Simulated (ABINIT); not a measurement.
An input for ABINIT 10.8.3 (GaP (P6_3mc)):

```
acell 3*1.0 Angstrom
rprim 
  3.841718884622 -0.000000000005 0.000000000000
  -1.920859442307 3.327026148284 0.000000000000
  0.000000000000 0.000000000000 6.332932730000
ntypat 2
znucl 31 15
natom 4
typat 1 1 2 2
xred 
  0.666666666667 0.333333333333 0.500054490000
  0.333333333333 0.666666666667 0.000054490000
  0.666666666667 0.333333333333 0.873945510000
  0.333333333333 0.666666666667 0.373945510000
pp_dirpath "pseudos"
pseudos "Ga.upf, P.upf"
ecut 45
ngkpt 3 3 2
nshiftk 1
shiftk 0 0 0
kptopt 1
chksymbreak 0
istwfk *1
occopt 1
irdwfk 1
optdriver 3
nband 133
ecuteps 5
inclvkb 2
awtr 1
symchi 1
indata_prefix "in"
outdata_prefix "out"
tmpdata_prefix "tmp"
```

```sh
OMP_NUM_THREADS=1 mpirun -n 4 abinit run.abi > log
```

Question: How long will it take on 4 MPI ranks of Arm Neoverse V1, shared host, and how much memory?

It took 48 s; on shared hardware allow 24 s to 96 s. Peak host memory was 1.2 GiB.

[Paths, hosts, dates, memory and timing lines, banners, echoed tables and standing remarks are left out of the program output.]

[Logs are printed without paths, hosts, clocks, repeated set-up lines and the standing remarks that a program may print on its own settings, such as how far it seeks lower states.]

[Runs of the session that timed out or met a known fault of the program may be left out.]

[Hosts, paths, dates, database ids (printed as entryN), source tags and the programs' standing remarks are cut or masked in the printed files.]

[G0W0 gaps are taken among the corrected bands and points alone; a level outside them can change the order at an edge.]

[Where the unnamed code stands beside ABINIT at settings called matched, ABINIT's density can come from a denser mesh and the files from another edition; pairs whose starting gaps differed by over 0.03 eV were left out, so agreement reads better than it is.]
